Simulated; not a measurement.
**F_i (4-fold void) (+1) in a 64-atom cell of KAsF6 (R-3)**

One charge state (+1) of a self-interstitial in KAsF6 (R-3), run in a cell of 64 host atoms with 1 F put in.

Calculated with an electronic-structure code; plane-wave PAW DFT, PBEsol and LDA; relaxation and single points of a defect supercell at fixed charge in a uniform background.

Report form: the programs' logs are mostly left out.

### Step 1. Set-up

The cell holds 65 atoms: 8 K, 8 As and 49 F. Its edges and angles: a = 9.871 Å, b = 9.871 Å, c = 9.871 Å, α = 98.2°, β = 98.2°, γ = 98.2°. It derives from KAsF6 (space group R-3). Nearest the centre at fractional (0.204, 0.314, 0.428): F65 at 0.00 Å, K1 at 1.92 Å, F4 at 1.93 Å, F14 at 1.94 Å, F5 at 1.95 Å, F11 at 2.39 Å, F23 at 2.63 Å, As26 at 3.00 Å. The cell carries charge +1.

Known beforehand: the electronic dielectric constant, (1.98, 1.98, 2.03), and the static one, (8.00, 8.00, 5.61), from a response run on this crystal (DFPT, PBEsol) at that run's own cell.

The cell's shortest repeat is 9.9 Å.

Spin is on, and the cell's moment is fixed at 2 μB.

### Step 2. Geometry, PBEsol

Each atom starts 0.05 Å or so off its site in a random direction. Forces are taken at one point at (¼, ¼, ¼). The cell holds 1 electron fewer than the neutral one, with a uniform background that keeps it neutral on the whole. The moment is locked at 2 μB to get this spin state; other moments, where tried, are runs of their own.

qp1_M2.relax/input.yaml

```yaml
crystal:
  lattice:
    - [7.45954646, 4.30677116, 4.82164647]
    - [-7.45954646, 4.30677116, 4.82164647]
    - [0.0, -8.61354232, 4.82164647]
  atoms:
    - { symbol: K, position: [0.25, 0.25, 0.25] }
    - { symbol: As, position: [0.0, 0.0, 0.0] }
    - { symbol: F, position: [0.13879414, 0.46220658, 0.11197573] }
    - { symbol: F, position: [0.11197573, 0.13879414, 0.46220658] }
    - { symbol: F, position: [0.03779342, 0.38802427, 0.36120586] }
    - { symbol: F, position: [0.38802427, 0.36120586, 0.03779342] }
    - { symbol: F, position: [0.36120586, 0.03779342, 0.38802427] }
    - { symbol: F, position: [0.46220658, 0.11197573, 0.13879414] }
    - { symbol: K, position: [0.25, 0.25, 0.75] }
    - { symbol: As, position: [0.0, 0.0, 0.5] }
    - { symbol: F, position: [0.13879414, 0.46220658, 0.61197573] }
    - { symbol: F, position: [0.11197573, 0.13879414, 0.96220658] }
    - { symbol: F, position: [0.03779342, 0.38802427, 0.86120586] }
    - { symbol: F, position: [0.38802427, 0.36120586, 0.53779342] }
    - { symbol: F, position: [0.36120586, 0.03779342, 0.88802427] }
    - { symbol: F, position: [0.46220658, 0.11197573, 0.63879414] }
    - { symbol: K, position: [0.25, 0.75, 0.25] }
    - { symbol: As, position: [0.0, 0.5, 0.0] }
    - { symbol: F, position: [0.13879414, 0.96220658, 0.11197573] }
    - { symbol: F, position: [0.11197573, 0.63879414, 0.46220658] }
    - { symbol: F, position: [0.03779342, 0.88802427, 0.36120586] }
    - { symbol: F, position: [0.38802427, 0.86120586, 0.03779342] }
    - { symbol: F, position: [0.36120586, 0.53779342, 0.38802427] }
    - { symbol: F, position: [0.46220658, 0.61197573, 0.13879414] }
    - { symbol: K, position: [0.25, 0.75, 0.75] }
    - { symbol: As, position: [0.0, 0.5, 0.5] }
    - { symbol: F, position: [0.13879414, 0.96220658, 0.61197573] }
    - { symbol: F, position: [0.11197573, 0.63879414, 0.96220658] }
    - { symbol: F, position: [0.03779342, 0.88802427, 0.86120586] }
    - { symbol: F, position: [0.38802427, 0.86120586, 0.53779342] }
    - { symbol: F, position: [0.36120586, 0.53779342, 0.88802427] }
    - { symbol: F, position: [0.46220658, 0.61197573, 0.63879414] }
    - { symbol: K, position: [0.75, 0.25, 0.25] }
    - { symbol: As, position: [0.5, 0.0, 0.0] }
    - { symbol: F, position: [0.63879414, 0.46220658, 0.11197573] }
    - { symbol: F, position: [0.61197573, 0.13879414, 0.46220658] }
    - { symbol: F, position: [0.53779342, 0.38802427, 0.36120586] }
    - { symbol: F, position: [0.88802427, 0.36120586, 0.03779342] }
    - { symbol: F, position: [0.86120586, 0.03779342, 0.38802427] }
    - { symbol: F, position: [0.96220658, 0.11197573, 0.13879414] }
    - { symbol: K, position: [0.75, 0.25, 0.75] }
    - { symbol: As, position: [0.5, 0.0, 0.5] }
    - { symbol: F, position: [0.63879414, 0.46220658, 0.61197573] }
    - { symbol: F, position: [0.61197573, 0.13879414, 0.96220658] }
    - { symbol: F, position: [0.53779342, 0.38802427, 0.86120586] }
    - { symbol: F, position: [0.88802427, 0.36120586, 0.53779342] }
    - { symbol: F, position: [0.86120586, 0.03779342, 0.88802427] }
    - { symbol: F, position: [0.96220658, 0.11197573, 0.63879414] }
    - { symbol: K, position: [0.75, 0.75, 0.25] }
    - { symbol: As, position: [0.5, 0.5, 0.0] }
    - { symbol: F, position: [0.63879414, 0.96220658, 0.11197573] }
    - { symbol: F, position: [0.61197573, 0.63879414, 0.46220658] }
    - { symbol: F, position: [0.53779342, 0.88802427, 0.36120586] }
    - { symbol: F, position: [0.88802427, 0.86120586, 0.03779342] }
    - { symbol: F, position: [0.86120586, 0.53779342, 0.38802427] }
    - { symbol: F, position: [0.96220658, 0.61197573, 0.13879414] }
    - { symbol: K, position: [0.75, 0.75, 0.75] }
    - { symbol: As, position: [0.5, 0.5, 0.5] }
    - { symbol: F, position: [0.63879414, 0.96220658, 0.61197573] }
    - { symbol: F, position: [0.61197573, 0.63879414, 0.96220658] }
    - { symbol: F, position: [0.53779342, 0.88802427, 0.86120586] }
    - { symbol: F, position: [0.88802427, 0.86120586, 0.53779342] }
    - { symbol: F, position: [0.86120586, 0.53779342, 0.88802427] }
    - { symbol: F, position: [0.96220658, 0.61197573, 0.63879414] }
    - { symbol: F, position: [0.203606, 0.314095, 0.427693] }
  host:
    repeats: [2, 2, 2]
    atoms:
      - { symbol: K, position: [0.5, 0.5, 0.5] }
      - { symbol: As, position: [0.0, 0.0, 0.0] }
      # ... 6 more atoms of the perfect host
total_charge: 1
basis:
  ecutwfc: 420
  xc_grid: 2
hamiltonian:
  xc: pbesol
kpoints:
  mp_grid: { grid: [1, 1, 1], shift: [0.25, 0.25, 0.25] }
magnetization:
  spin_polarized: true
  initial_magnetization: 2
  spin_locking: { lock_magnetization: hard }
scf:
  occupations: { method: fixed }
  max_iter: 60
output:
  forces: true
  charged_corrections:
    epsilon: [1.98, 1.98, 2.03]
    static_epsilon: [8.0, 8.0, 5.61]
    defect_position: [0.203606, 0.314095, 0.427693]
relax:
  f_tol: 0.02
  max_steps: 80
  random_displacement: { amplitude: 0.05, seed: 4309 }
checkpoint:
  write: "../qp1_M2.relax.run"
  compress: false
  write_wavefunctions: true
  write_every: 100000
```

On the command line:

```sh
dft run input.yaml --threads 4 --pin off --max-ram 7536MiB --backend cpu --events-out ev --progress --plain --runs-dir out
```

Run time: 11 min. Hardware: 4 threads of Arm Neoverse V1, shared host; peak memory 3.4 GiB.

Relaxation path:

| step | energy less that of the first step (eV) | largest force component (eV/Å) |
| --- | --- | --- |
| 1 | 0.0000 | 6.1343 |
| 2 | -2.0539 | 2.6065 |
| 3 | -3.0727 | 0.5823 |
| 4 | -3.1898 | 0.3040 |
| 5 | -3.2683 | 0.1777 |
| 6 | -3.2992 | 0.3647 |
| 7 | -3.3372 | 0.3819 |
| 8 | -3.3636 | 0.2756 |
| 9 | -3.3825 | 0.2236 |
| 10 | -3.3783 | 0.4646 |
| 11 | -3.4009 | 0.0594 |
| 12 | -3.4049 | 0.0990 |
| 13 | -3.4071 | 0.0740 |
| 14 | -3.4084 | 0.0461 |
| 15 | -3.4088 | 0.0200 |
| 16 | -3.4090 | 0.0157 |

Relaxation step 10 was tried and not accepted.

The atoms that moved most (Å, from the sites as typed, ahead of the random displacement, the mean shift of all atoms taken out):

| atom | dx | dy | dz | length |
| --- | --- | --- | --- | --- |
| F4 | 0.354 | 0.318 | -0.498 | 0.689 |
| F65 | 0.082 | -0.513 | 0.035 | 0.521 |
| F48 | -0.011 | 0.481 | 0.096 | 0.490 |
| K1 | 0.170 | 0.353 | -0.128 | 0.412 |
| F11 | -0.281 | -0.250 | 0.166 | 0.411 |
| F21 | 0.075 | -0.269 | -0.237 | 0.366 |
| F14 | -0.082 | -0.199 | 0.281 | 0.354 |
| F64 | -0.330 | -0.017 | -0.054 | 0.335 |

The largest force component ends at 0.0157 eV/Å, within the tolerance of 0.02 eV/Å. The energy fell by 3.41 eV, counted from the randomly displaced start.

Neighbours of F65 at the end:

| atom | distance (Å) |
| --- | --- |
| F4 | 1.979 |
| F5 | 2.022 |
| F14 | 2.110 |
| F11 | 2.599 |
| K1 | 2.727 |
| F23 | 2.903 |
| F48 | 2.958 |
| K9 | 3.001 |

### Step 3. Levels and charges at this geometry

The relaxed structure is kept and the sampling changed to a 2×2×2 shifted mesh. This run also reports how far each state near the gap is spread, and the spin density at the nuclei.

The sampling is now a 2×2×2 shifted mesh.

qp1_M2.point/input.yaml

```yaml
crystal:
  checkpoint: "../qp1_M2.relax.run"
  host: checkpoint
total_charge: 1
basis:
  ecutwfc: 420
  xc_grid: 2
hamiltonian:
  xc: pbesol
kpoints:
  mp_grid: { grid: [2, 2, 2], shift: [0.5, 0.5, 0.5] }
magnetization:
  spin_polarized: true
  initial_magnetization: 2
  spin_locking: { lock_magnetization: hard }
scf:
  occupations: { method: fermi_dirac, width: 0.01 }
  max_iter: 60
output:
  forces: true
  eigenvalues: true
  charged_corrections:
    epsilon: [1.98, 1.98, 2.03]
    static_epsilon: [8.0, 8.0, 5.61]
    defect_position: [0.203606, 0.314095, 0.427693]
  eigenstates: { localisation: true }
  populations: true
  efg: {}
checkpoint:
  read: "../qp1_M2.relax.run"
  write: "../qp1_M2.point.run"
  compress: false
  write_wavefunctions: false
  write_every: 100000
```

It took 3.7 min on 4 threads; peak memory 5.8 GiB.

Under PBEsol at a 2×2×2 shifted mesh the largest force component on this structure is 0.02 eV/Å.

States next to the filling edge at the first k-point, on the run's own zero (eigenstates.tsv). The participation number counts the atoms that a state is spread over, of 65; bands count from 0.

| spin | band | energy (eV) | occupation | participation | largest share on | share |
| --- | --- | --- | --- | --- | --- | --- |
| down | 260 | 0.483 | 1.00 | 7.3 | F56 | 0.17 |
| down | 261 | 0.495 | 1.00 | 14.3 | F30 | 0.11 |
| down | 262 | 0.499 | 1.00 | 17.2 | F30 | 0.10 |
| down | 263 | 0.504 | 1.00 | 7.5 | F53 | 0.18 |
| down | 264 | 0.629 | 1.00 | 14.6 | F7 | 0.09 |
| down | 265 | 0.670 | 1.00 | 22.9 | F38 | 0.07 |
| down | 266 | 0.891 | 0.00 | 3.3 | F65 | 0.46 |
| down | 267 | 1.093 | 0.00 | 3.3 | F65 | 0.47 |
| down | 268 | 6.069 | 0.00 | 17.4 | As10 | 0.13 |
| down | 269 | 6.272 | 0.00 | 14.7 | As10 | 0.16 |
| down | 270 | 6.397 | 0.00 | 14.1 | As58 | 0.18 |
| up | 262 | 0.481 | 1.00 | 7.2 | F56 | 0.18 |
| up | 263 | 0.493 | 1.00 | 12.6 | F30 | 0.13 |
| up | 264 | 0.497 | 1.00 | 18.0 | F63 | 0.09 |
| up | 265 | 0.502 | 1.00 | 7.4 | F53 | 0.18 |
| up | 266 | 0.627 | 1.00 | 14.2 | F7 | 0.09 |
| up | 267 | 0.667 | 1.00 | 22.7 | F38 | 0.07 |
| up | 268 | 6.022 | 0.00 | 16.2 | As10 | 0.14 |
| up | 269 | 6.220 | 0.00 | 14.5 | As10 | 0.15 |
| up | 270 | 6.359 | 0.00 | 12.2 | As58 | 0.20 |
| up | 271 | 6.559 | 0.00 | 27.4 | As34 | 0.10 |
| up | 272 | 6.731 | 0.00 | 14.1 | As50 | 0.19 |

Under PBEsol at the first k-point of a 2×2×2 shifted mesh, the highest filled state is spin down, spread over 23 of 65 atoms, and the lowest empty one, 0.22 eV above it, is spin down, spread over 3 of 65 atoms.

Löwdin populations of the atoms near the centre, and their excess over far atoms of the same element, which can also hold differences between inequivalent host sites (the log counts sites from 0):

| atom | distance from the centre (Å) | electrons | excess |
| --- | --- | --- | --- |
| F65 | 0.53 | 7.006 | -0.444 |
| F5 | 1.86 | 7.281 | -0.170 |
| F14 | 2.15 | 7.331 | -0.120 |
| F4 | 2.20 | 7.267 | -0.183 |
| K1 | 2.32 | 8.178 | 0.006 |
| F23 | 2.50 | 7.435 | -0.016 |
| F11 | 2.80 | 7.429 | -0.021 |
| As58 | 3.18 | 12.763 | -0.004 |

The largest moments in the atoms' spheres: F65 0.92, F4 0.32, F5 0.30, F14 0.21, F21 0.06, F55 0.05 μB.

Contact couplings A = (2/3) μ0 ge μB gN μN ρs / (2S h), for each element's most abundant magnetic isotope:

| atom | isotope | distance from the centre (Å) | contact spin density (e/Å³) | A (MHz) |
| --- | --- | --- | --- | --- |
| F4 | 19F | 2.20 | 0.447 | 139.3 |
| F5 | 19F | 1.86 | 0.342 | 106.7 |
| F14 | 19F | 2.15 | 0.283 | 88.3 |
| F65 | 19F | 0.53 | 0.149 | 46.4 |
| As10 | 75As | 3.74 | -0.250 | -14.2 |
| As26 | 75As | 3.20 | -0.223 | -12.7 |
| As58 | 75As | 3.18 | -0.185 | -10.5 |
| F21 | 19F | 4.55 | 0.0168 | 5.2 |
| F55 | 19F | 4.21 | 0.0138 | 4.3 |
| F48 | 19F | 3.42 | -0.00889 | -2.8 |

### Step 4. Single point, LDA

LDA on the same structure is run to see how far the result rests on the functional, though not on the errors that semilocal functionals share; the sampling changes too, to one point at (¼, ¼, ¼), so differences hold both changes.

The sampling is now one point at (¼, ¼, ¼).

qp1_M2.lda/input.yaml

```yaml
crystal:
  checkpoint: "../qp1_M2.relax.run"
  host: checkpoint
total_charge: 1
basis:
  ecutwfc: 420
  xc_grid: 2
hamiltonian:
  xc: lda
kpoints:
  mp_grid: { grid: [1, 1, 1], shift: [0.25, 0.25, 0.25] }
magnetization:
  spin_polarized: true
  initial_magnetization: 2
  spin_locking: { lock_magnetization: hard }
scf:
  occupations: { method: fermi_dirac, width: 0.01 }
  max_iter: 60
output:
  forces: true
  eigenvalues: true
  charged_corrections:
    epsilon: [1.98, 1.98, 2.03]
    static_epsilon: [8.0, 8.0, 5.61]
    defect_position: [0.203606, 0.314095, 0.427693]
checkpoint:
  write: "../qp1_M2.lda.run"
  compress: false
  write_wavefunctions: false
  write_every: 100000
```

Run time: 76 s. Hardware: 4 threads; peak memory 3 GiB; 5 min of CPU time.

Under LDA at one point at (¼, ¼, ¼) the largest force component on this structure is 0.27 eV/Å, so it isn't at rest in these settings. Filled and empty levels lie 0.17 eV apart, against 0.22 eV under PBEsol at the same k-points.

The largest moments in the atoms' spheres: F65 0.91, F4 0.31, F5 0.29, F14 0.21, F21 0.06, F55 0.05 μB.

### Step 5. What came out

| Item | Value |
| --- | --- |
| charge | +1 |
| total moment | 2.00 μB, locked in the input |
| energy over the lowest state of this charge, uncorrected | 0.42 eV |
| energy gained in the first finished relaxation of this state as set up | 3.41 eV, from the start as set up |
| largest displacement from the places given at the start (PBEsol) | 0.69 Å |
| neighbours of F65 (PBEsol) | F 1.98, F 2.02, F 2.11, F 2.60, K 2.73, F 2.90, F 2.96 Å |
| highest filled state at the first k-point | spin down, spread over 23 of 65 atoms |
| lowest empty state at the first k-point | 0.22 eV above it, spin down, spread over 3 of 65 atoms |
| largest moment in an atom's sphere | 0.92 μB on F65 |
| largest contact hyperfine coupling | 139 MHz (19F, F4) |
| largest moment in an atom's sphere | 0.91 μB on F65 |

What this shows: At charge +1 the cell relaxes by 3.41 eV from its start (a figure that depends in part on that start) in its first finished relaxation; after the last one (PBEsol) atoms stand up to 0.69 Å from the places given at the start; at the first k-point the highest filled state is spread over 23 of 65 atoms and the lowest empty one lies 0.22 eV above it. Another run of this charge, with another spin or start, lies 0.42 eV lower under PBEsol at a 2×2×2 shifted mesh, so this is not the ground state. The energy fell by 3.409 eV from the randomly displaced start; against the sites as typed, F4 ends farthest off, by 0.69 Å, once the mean shift is taken out. Limits: PBEsol makes the gap too small and tends to spread out bound carriers.

[Logs are printed without paths, hosts, clocks, repeated set-up lines and the standing remarks that a program may print on its own settings, such as how far it seeks lower states.]

[Hosts, paths, dates, database ids (printed as entryN), source tags and the programs' standing remarks are cut or masked in the printed files.]

[A defect's name tells the site on which it was built; relaxed atoms can leave that site.]

[For some hosts the program warned that the k-mesh of the response run may be too coarse for force constants and the static dielectric constant; such warnings are not shown here.]
